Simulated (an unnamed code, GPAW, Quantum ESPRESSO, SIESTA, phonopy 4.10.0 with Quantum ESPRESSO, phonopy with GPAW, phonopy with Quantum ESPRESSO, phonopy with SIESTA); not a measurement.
# NaI (Fm-3m): bases and programs for finite displacements

Wanted: supercells of NaI (Fm-3m) of one size, with several sources of forces.

Program: Quantum ESPRESSO 7.5. Level of theory: DFT PBE, plane waves, GBRV ultrasoft pseudopotentials (first level). Results are calculated unless marked as measured.

### Step 1. Starting point

It takes space group Fm-3m (No. 225, cubic). Conventional cell: a = 6.473 Å, b = 6.473 Å, c = 6.473 Å, α = 90.00°, β = 90.00°, γ = 90.00°. Nearest to Na lie 6 I at 3.24 Å. I has 6 Na at 3.24 Å nearest. Farther neighbours and most contacts between anions are not listed.

### Step 2. A first look

A cheap run with smearing and empty bands tells whether the crystal has a gap, which sets the smearing width and the k meshes later on.

This step: DFT PBE, scalar-relativistic, plane waves, PAW; PAW set soft_1 (unnamed code).

input.yaml reads:

```yaml
crystal:
  lattice:
    - [-3.2364, 0.0, 3.2364]
    - [0.0, 3.2364, 3.2364]
    - [-3.2364, 3.2364, 0.0]
  atoms:
    - { symbol: Na, position: [0.0, 0.0, 0.0] }
    - { symbol: I, position: [0.5, 0.5, 0.5] }
kpoints:
  mp_grid: { grid: [6, 6, 6] }
hamiltonian:
  xc: pbe
  pseudopotentials: { kind: paw, paw: { folder: soft_1 } }
scf:
  occupations: { method: gaussian, width: 0.1 }
output:
  forces: true
  stress: true
  eigenvalues: true
```

Command:

```sh
$ dft run input.yaml --threads 4 --pin off --max-ram 9216MiB --backend cpu --events-out ev --progress --plain --runs-dir out
```

Numbers of over 12 decimals in the logs are rounded to 6 here.

The program printed:

```text
Engine: dft, aarch64-unknown-linux-gnu
Pseudopotentials: kind: paw
Pseudopotential: Na, paw, valence charge 9, recommended cutoff 420 eV (normal), soft_1/Na.paw
Pseudopotential: I, paw, valence charge 17, recommended cutoff 420 eV (normal), soft_1/I.paw
Functional definition: PBE
  parameter kappa = 0.804
  parameter beta = 0.066725
  exchange = pbe_x(kappa = kappa, mu = beta*pi^2/3)
  correlation = pbe_c(beta = beta)
Crystal: 2 atoms, lattice volume = 67.798 Å³
Basis set: ecut = 420 eV, 1363 PW (Γ), exchange–correlation on 64×64×64 points (8 copies of the dense FFT grid, shifted against one another)
Bands: 17, of which v1, the nominal top of the filled ones, is band 13 counted from 1 (12 counted from 0)
Symmetry: 48 space group operations
Space group: Fm-3m (ITA 225), of the structure as read, at distance tolerance 4.1e-5 Å
k-points: 16 of 216
Non-local potential: Na, projectors of the file, l = 0: 3, l = 1: 2, l = 2: 1
[...]
E_aug_tail   = -0.002476  (compensation charges beyond the density's cutoff)
  E_ewald      = -2257.850118
  E_smearing   = -0.000000  (= −TS)
  E_closure    = 0.000000  (closes the sum)
  Σ components = -9001.989053   (vs F -9001.989053, Δ=0.00e0)
--- Forces (eV/Å), atoms counted from 1 ---
  atom   1  Na     0.00000000     0.00000000    -0.00000000
  atom   2  I     -0.00000000    -0.00000000    -0.00000000
  max |Σ_I F_I| component: 3.17e-29 eV/Å
--- Stress (GPa, compression-positive) ---
        0.420559       0.000000      -0.000000
        0.000000       0.420559       0.000000
       -0.000000      -0.000000       0.420559
  P = ⅓ Tr σ = 0.4206 GPa (4.206 kbar)
--- Band table (eV; the first three rows and the last of 16) ---
  k-point 0: bands = [... 9 lower, -7.9670, 3.0505, 3.0505, 3.0505, 6.6941, 11.0118, 11.0118, 11.0118]
  k-point 1: bands = [... 9 lower, -7.8934, 2.3185, 2.9755, 2.9755, 7.5052, 10.5187, 11.2012, 11.2012]
  k-point 2: bands = [... 9 lower, -7.7376, 1.2912, 2.8355, 2.8355, 8.1581, 10.7761, 10.7761, 11.0565]
  k-point 15: bands = [... 9 lower, -7.5714, 1.3837, 1.9477, 2.1647, 8.4144, 9.5658, 11.6333, 11.6923]
[key lines of the parts left out:]
SCF converged after 7 iterations
Free energy (F): -9001.989053 eV
Fermi energy:    4.873801 eV
```

It took 0.87 s on 4 threads of Arm Neoverse V2, shared host; peak memory 0.3 GiB; 1.7 s of CPU time.

Numbers from this step:

* pressure: 0.4206 GPa
* gap on the k-mesh: 3.644 eV
* volume per atom: 33.90 Å³

A gap of 3.6 eV opens on this mesh, so the crystal is taken as an insulator; the start stands at 0.42 GPa.

### Step 3. Relaxing the cell, Quantum ESPRESSO PBE

A level has its own equilibrium cell, which is sought here; levels that aren't relaxed below take the first one's cell. Plane waves with GBRV ultrasoft potentials: the basis doesn't move with the atoms and converges with the cutoff.

This step: DFT PBE, plane waves, GBRV ultrasoft pseudopotentials (Quantum ESPRESSO 7.5).

relax.py reads:

```python
import os
import numpy as np
from ase.io import read, write
from ase.calculators.espresso import Espresso, EspressoProfile
from ase.constraints import FixSymmetry
from ase.optimize import BFGS
from ase.filters import FrechetCellFilter

def calculator(label):
    return Espresso(profile=EspressoProfile(command='mpirun -n 4 pw.x -nk 4', pseudo_dir=os.path.abspath('pseudo')), directory=label,
                    pseudopotentials={'Na': 'Na.upf', 'I': 'I.upf'}, kpts=(6, 6, 6),
                    input_data=dict(ecutwfc=61.0, ecutrho=366.0, occupations='smearing', smearing='gaussian', degauss=0.002, conv_thr=1e-10,
                                    mixing_beta=0.7, electron_maxstep=200, tprnfor=True, tstress=True))

atoms = read('POSCAR')
atoms.set_constraint(FixSymmetry(atoms, symprec=1e-3))
atoms.calc = calculator('relax')
opt = BFGS(FrechetCellFilter(atoms), trajectory='relax.traj')
if not opt.run(fmax=0.002, steps=80):
    raise RuntimeError('relaxation not converged')
print('cell', atoms.cell.cellpar().round(4), 'volume per atom', round(atoms.get_volume() / len(atoms), 4))
```

POSCAR reads:

```
Na I 
 1.0000000000000000
    -3.2364000000000002    0.0000000000000000    3.2364000000000002
     0.0000000000000000    3.2364000000000002    3.2364000000000002
    -3.2364000000000002    3.2364000000000002    0.0000000000000000
 Na  I  
   1   1
Direct
 -0.0000000000000000  0.0000000000000000 -0.0000000000000000
  0.5000000000000000  0.5000000000000000  0.4999999999999999
```

Command:

```sh
$ python relax.py
```

The program printed:

```text
[clock times left out]
Step          Energy          fmax
BFGS:    0    -2193.027489        0.098665
BFGS:    1    -2193.027894        0.091139
BFGS:    2    -2193.030364        0.003456
BFGS:    3    -2193.030373        0.000128
cell [ 4.621  4.621  4.621 60.    60.    60.   ] volume per atom 34.8868
```

Relaxation path:

```csv
step,energy less that of the first step (eV),volume (Å³)
1,0.0000,67.80
2,-0.0004,67.94
3,-0.0029,69.70
4,-0.0029,69.77
```

```csv
"conventional cell, symmetrised",before,after,change
a (Å),6.473,6.535,+1.0 %
b (Å),6.473,6.535,+1.0 %
c (Å),6.473,6.535,+1.0 %
volume (Å³/atom),33.90,34.89,+2.9 %
```

Final coordinates:

```xyz
2
Lattice="-3.2675 0.0000 3.2675 0.0000 3.2675 3.2675 -3.2675 3.2675 0.0000" Properties=species:S:1:pos:R:3 pbc="T T T"
Na    0.0000    0.0000    0.0000
I    -3.2675    3.2675    3.2675
```

Worked out from the results:

```yaml
volume_per_atom: 34.89 Å³
```

The cutoff is raised for this step, since the stress converges more slowly than the forces and a low one would shrink the cell.

### Step 4. Displaced cells, Quantum ESPRESSO PBE (own cell)

Moving one atom of a 2×2×2 supercell by 0.02 Å and reading all forces gives a row of force constants; symmetry keeps the number of cells small.

forces.py reads:

```python
import os
import numpy as np
from ase.io import read, write
from ase.calculators.espresso import Espresso, EspressoProfile
from glob import glob

def calculator(label):
    return Espresso(profile=EspressoProfile(command='mpirun -n 4 pw.x -nk 4', pseudo_dir=os.path.abspath('pseudo')), directory=label,
                    pseudopotentials={'Na': 'Na.upf', 'I': 'I.upf'}, kpts=(3, 3, 3),
                    input_data=dict(ecutwfc=45.0, ecutrho=270.0, occupations='smearing', smearing='gaussian', degauss=0.002, conv_thr=1e-10,
                                    mixing_beta=0.7, electron_maxstep=200, tprnfor=True, tstress=False))

forces = []
for name in sorted(glob('POSCAR-*')):
    atoms = read(name, format='vasp')
    atoms.calc = calculator(name.replace('POSCAR', 'disp'))
    forces.append(atoms.get_forces())
    print(name, 'energy', round(atoms.get_potential_energy(), 6), 'eV  largest force', round(float(abs(forces[-1]).max()), 5), 'eV/A', flush=True)
np.save('forces.npy', np.array(forces))
```

POSCAR reads:

```
Na I 
 1.0000000000000000
    -3.2675375000000000    0.0000000000000000    3.2675374999999995
     0.0000000000000000    3.2675374999999969    3.2675374999999973
    -3.2675375000000000    3.2675374999999982    0.0000000000000000
 Na  I  
   1   1
Direct
 -0.0000000000000000  0.0000000000000000  0.0000000000000000
  0.5000000000000000  0.5000000000000000  0.5000000000000000
```

displace.py reads:

```python
import phonopy
from phonopy.interface.calculator import read_crystal_structure, write_supercells_with_displacements

cell, info = read_crystal_structure('POSCAR', interface_mode='vasp')
ph = phonopy.Phonopy(cell, supercell_matrix=[2, 2, 2], primitive_matrix='P')
ph.generate_displacements(distance=0.02)
write_supercells_with_displacements('vasp', ph.supercell, ph.supercells_with_displacements)
ph.save('phonopy_disp.yaml')
print(len(ph.supercells_with_displacements), 'displaced supercells of', len(ph.supercell), 'atoms')
```

Command:

```sh
$ python displace.py
$ python forces.py
```

The program printed:

```text
POSCAR-001 energy -17544.228185 eV  largest force 0.01558 eV/A
POSCAR-002 energy -17544.228106 eV  largest force 0.02118 eV/A
```

The largest force components lie between 0.016 and 0.021 eV/Å. The forces are taken at 45 Ry, well under the cutoff of the relaxation, so they carry a larger basis error.

### Step 5. From forces to phonons, Quantum ESPRESSO PBE (own cell)

Forces over shifts give the constants, symmetry fills in the rest, and the drift of the forces is removed so that the acoustic modes vanish at Γ. Only wavevectors that fit the supercell are exact.

phonons.py reads:

```python
import numpy as np
import phonopy

ph = phonopy.load('phonopy_disp.yaml', produce_fc=False, is_nac=False)
f = np.load('forces.npy')
ph.forces = f - f.mean(axis=1, keepdims=True)
ph.produce_force_constants()
ph.symmetrize_force_constants()
ph.run_mesh([2, 2, 2], is_gamma_center=True)
for q, w, x in zip(ph.mesh.qpoints, ph.mesh.weights, ph.mesh.frequencies):
    print('q', np.round(q, 4), 'weight', w, 'THz', np.round(x, 3))
ph.run_mesh([15, 15, 15], is_gamma_center=True)
ph.run_thermal_properties(temperatures=[100, 300], cutoff_frequency=0.05)
for t, F, S, C in zip(*ph.thermal_properties.thermal_properties):
    print(f'T {t:.0f} K  F {F:.3f} kJ/mol  S {S:.3f} J/K/mol  Cv {C:.3f} J/K/mol')
```

Command:

```sh
$ python phonons.py
```

The program printed:

```text
q [0. 0. 0.] weight 1 THz [-0.   0.   0.   3.1  3.1  3.1]
q [-0.5  0.   0. ] weight 4 THz [1.384 1.384 2.228 3.077 3.077 4.913]
q [-0.5 -0.5  0. ] weight 3 THz [1.153 1.153 1.792 3.213 3.213 3.386]
T 100 K  F 0.653 kJ/mol  S 50.049 J/K/mol  Cv 43.723 J/K/mol
T 300 K  F -15.391 kJ/mol  S 101.955 J/K/mol  Cv 49.115 J/K/mol
```

Worked out from the results:

```yaml
share_of_modes_beyond_3i_cm_minus1_on_the_dense_interpolated_mesh: 0
mean_frequency: 82.5 cm⁻¹
debye_temperature_second_moment: 167 K
logarithmic_mean_frequency: 74 cm⁻¹
lowest_frequency_on_the_path: 0 cm⁻¹
highest_optical_zone_centre_mode_no_lo_to_term: 103.4 cm⁻¹
lowest_optical_zone_centre_mode: 103.4 cm⁻¹
lowest_mode_on_the_q_mesh_acoustic_ones_at_the_zone_centre_apart: 38.46 cm⁻¹
zero_point_energy_per_atom: 15.35 meV
heat_capacity_at_300_k: 24.56 J/(mol atoms K)
vibrational_entropy_at_300_k: 51.00 J/(mol atoms K)
```

No LO-TO term; unit eigenvectors of the mass-weighted matrix. Modes at Γ, with each element's share of the kinetic energy:

```csv
mode,frequency (cm⁻¹),symmetry,Na %,I %
1,0.0,T1u,15,85
2,0.0,T1u,15,85
3,0.0,T1u,15,85
4,103.4,T1u,85,15
5,103.4,T1u,85,15
6,103.4,T1u,85,15
```

Displacements in mode 4 (103.4 cm⁻¹), the largest set to 1:
```
Na1  0.69  0.10  1.00
I2  -0.12 -0.02 -0.18
```

Frequencies (cm⁻¹) at each irreducible wavevector; negative means imaginary. Frequencies by wavevector:

```
q (fractions)  star  mode 1  mode 2  mode 3  mode 4  mode 5  mode 6
        0 0 0     1       0       0       0   103.4   103.4   103.4
     -0.5 0 0     4   46.17   46.17   74.32   102.6   102.6   163.9
  -0.5 -0.5 0     3   38.46   38.46   59.77   107.2   107.2     113
```

Phonopy, no LO-TO term. The phonon branches at the labelled points (cm⁻¹):

| point | branch 1 | branch 2 | branch 3 | branch 4 | branch 5 | branch 6 |
| --- | --- | --- | --- | --- | --- | --- |
| Γ | 0 | 0 | 0 | 103 | 103 | 103 |
| halfway | 32 | 32 | 57 | 111 | 113 | 113 |
| X | 38 | 38 | 60 | 107 | 107 | 113 |
| halfway | 40 | 46 | 59 | 106 | 112 | 115 |
| U | 43 | 57 | 57 | 101 | 119 | 124 |
| jump to K | 43 | 57 | 57 | 101 | 119 | 124 |
| halfway | 38 | 39 | 60 | 94 | 119 | 134 |
| Γ | 0 | 0 | 0 | 103 | 103 | 103 |
| halfway | 32 | 32 | 56 | 103 | 103 | 136 |
| L | 46 | 46 | 74 | 103 | 103 | 164 |
| halfway | 47 | 51 | 66 | 100 | 111 | 146 |
| W | 53 | 53 | 56 | 109 | 118 | 118 |
| halfway | 44 | 48 | 58 | 108 | 112 | 116 |
| X | 38 | 38 | 60 | 107 | 107 | 113 |

The phonon branches as a text plot (rows in cm⁻¹):

```
    160 |                                       *****
    154 |                                     **     *
    147 |                                    *        *
    140 |                    ***
    133 |                 ***   *           *          *
    126 |                    *   *         *            **
    120 |                **** *** *       *              *****
    113 |    ************        ***     *            ***   *****
    106 |*****     ******          *******************  *********
     99 |                ***     ****              *****
     92 |                   *****
     85 |
     79 |
     72 |                                      *******
     65 |        **       ******              *       **
     58 |      **  *********    *           **          *********
     51 |     *         *   **   *         *         *********
     44 |    *         * *******  *            ********      ***
     38 |   *   *********       *  *      *  **                **
     31 |     **                 **      * **
     24 |  * *                    ***   * *
     17 |   *                       *    *
     10 | **                         ** *
      3 |*                             *
         Γ           X  U|K            Γ         L        W     X
```

The phonon density of states has structure finer than the step of the table below, so its rows give means over 10 cm⁻¹, whole bins alone (the curve runs from -10 to 178 cm⁻¹). Peaks (cm⁻¹: height): I 45.6: 0.129, 61.0: 0.0781; Na 101.3: 0.0958.

Phonopy on the run's constants, 15x15x15 mesh, Gaussian sigma 2.0 cm-1. Table of phonon density of states by wavenumber; means over each step; values in 1/cm⁻¹/cell:

```
wavenumber (cm⁻¹)        I       Na
                0   8.1e-5   1.6e-5
               10  0.00117   2.0e-4
               20  0.00589   8.6e-4
               30   0.0188  0.00214
               40   0.0751  0.00642
               50   0.0900  0.00469
               60   0.0623  0.00427
               70   0.0264  0.00104
               80   4.3e-4   7.2e-6
               90   2.5e-4  0.00733
              100  0.00539   0.0759
              110  0.00809   0.0753
              120  0.00449   0.0492
              130   8.8e-4   0.0267
              140   4.0e-4   0.0257
              150   1.3e-4   0.0144
              160   1.9e-5  0.00583
              170        0   1.2e-4
```

Harmonic thermodynamic functions per atom, summed by phonopy over a mesh off the zone centre; melting is ignored. Thermodynamic functions:

```
T (K)  F_vib (meV/atom)  S (J/mol-atom/K)  C_V (J/mol-atom/K)
    0             15.35                 0                   0
   50             13.11             11.69               15.91
  100              3.37             25.04               21.86
  200            -31.74             41.12                24.1
  300             -79.8                51               24.56
  400            -136.5             58.09               24.73
  500            -199.7             63.62                24.8
  600              -268             68.14               24.85
  700            -340.7             71.97               24.87
  800              -417              75.3               24.89
  900            -496.6             78.23                24.9
 1000            -579.1             80.85               24.91
```

The lowest mode on the 2×2×2 mesh, acoustic ones at Γ apart, lies at 38 cm⁻¹.

### Step 6. The level's own cell, GPAW PBE

A level has its own equilibrium cell, which is sought here; levels that aren't relaxed below take the first one's cell. Plane waves don't move with the atoms and converge with the cutoff; the PAW setups add fixed atomic parts.

This step: DFT PBE, scalar-relativistic, plane waves, GPAW PAW setups (GPAW 26.7.0).

relax.py reads:

```python
import os
import numpy as np
from ase.io import read, write
from gpaw import GPAW, PW, FermiDirac
from ase.constraints import FixSymmetry
from ase.optimize import BFGS
from ase.filters import FrechetCellFilter

def calculator(label):
    return GPAW(mode=PW(850), xc='PBE', kpts={'size': (6, 6, 6), 'gamma': True}, occupations=FermiDirac(0.01),
                convergence={'forces': 1e-4, 'density': 1e-7}, maxiter=200, txt=label + '.txt')

atoms = read('POSCAR')
atoms.set_constraint(FixSymmetry(atoms, symprec=1e-3))
atoms.calc = calculator('relax')
opt = BFGS(FrechetCellFilter(atoms), trajectory='relax.traj')
if not opt.run(fmax=0.002, steps=80):
    raise RuntimeError('relaxation not converged')
print('cell', atoms.cell.cellpar().round(4), 'volume per atom', round(atoms.get_volume() / len(atoms), 4))
```

POSCAR is that of step 4.

Command:

```sh
$ mpirun -n 4 gpaw python relax.py
```

The program printed:

```text
[clock times left out]
Step          Energy          fmax
BFGS:    0       -5.390033        0.004371
BFGS:    1       -5.390034        0.004069
BFGS:    2       -5.390039        0.000041
cell [ 4.6189  4.6189  4.6189 60.     60.     60.    ] volume per atom 34.8396
cell [ 4.6189  4.6189  4.6189 60.     60.     60.    ] volume per atom 34.8396
cell [ 4.6189  4.6189  4.6189 60.     60.     60.    ] volume per atom 34.8396
cell [ 4.6189  4.6189  4.6189 60.     60.     60.    ] volume per atom 34.8396
```

Little changed from the start: no atom moved by 0.005 Å and no cell edge by 0.1 %.

Worked out from the results:

```yaml
volume_per_atom: 34.84 Å³
```

Its volume is 0.1 % below that of the first level. The cutoff is raised for this step, since the stress converges more slowly than the forces and a low one would shrink the cell.

### Step 7. Forces on displaced supercells, GPAW PBE (own cell)

forces.py reads:

```python
import os
import numpy as np
from ase.io import read, write
from gpaw import GPAW, PW, FermiDirac
from glob import glob
from ase.parallel import parprint, world

def calculator(label):
    return GPAW(mode=PW(650), xc='PBE', kpts={'size': (3, 3, 3), 'gamma': True}, occupations=FermiDirac(0.01),
                convergence={'forces': 1e-4, 'density': 1e-7}, maxiter=200, txt=label + '.txt')

forces = []
for name in sorted(glob('POSCAR-*')):
    atoms = read(name, format='vasp')
    atoms.calc = calculator(name.replace('POSCAR', 'disp'))
    forces.append(atoms.get_forces())
    parprint(name, 'energy', round(atoms.get_potential_energy(), 6), 'eV  largest force', round(float(abs(forces[-1]).max()), 5), 'eV/A', flush=True)
if world.rank == 0:
    np.save('forces.npy', np.array(forces))
```

POSCAR reads:

```
Na I 
 1.0000000000000000
    -3.2660629000000010    0.0000000000000000    3.2660629000000010
     0.0000000000000000    3.2660629000000010    3.2660629000000005
    -3.2660629000000010    3.2660629000000005    0.0000000000000000
 Na  I  
   1   1
Direct
 -0.0000000000000000  0.0000000000000000 -0.0000000000000000
  0.5000000000000000  0.4999999999999999  0.5000000000000000
```

displace.py is that of step 4.

Command:

```sh
$ python displace.py
$ mpirun -n 4 gpaw python forces.py
```

The program printed:

```text
POSCAR-001 energy -43.117891 eV  largest force 0.01518 eV/A
POSCAR-002 energy -43.117811 eV  largest force 0.02083 eV/A
```

Numbers from this step:

- net force left over, by displaced cell: 1.00e-5, 0 eV/Å

The largest force components lie between 0.015 and 0.021 eV/Å. The forces are taken at 650 eV, well under the cutoff of the relaxation, so they carry a larger basis error.

(Continued in part 2 of 3.)

[Host names and launcher messages were left out of these logs when they were recorded.]

[Logs are printed without paths, hosts, clocks, repeated set-up lines and the standing remarks that a program may print on its own settings, such as how far it seeks lower states.]

[Hosts, paths, dates, database ids (printed as entryN), source tags and the programs' standing remarks are cut or masked in the printed files.]
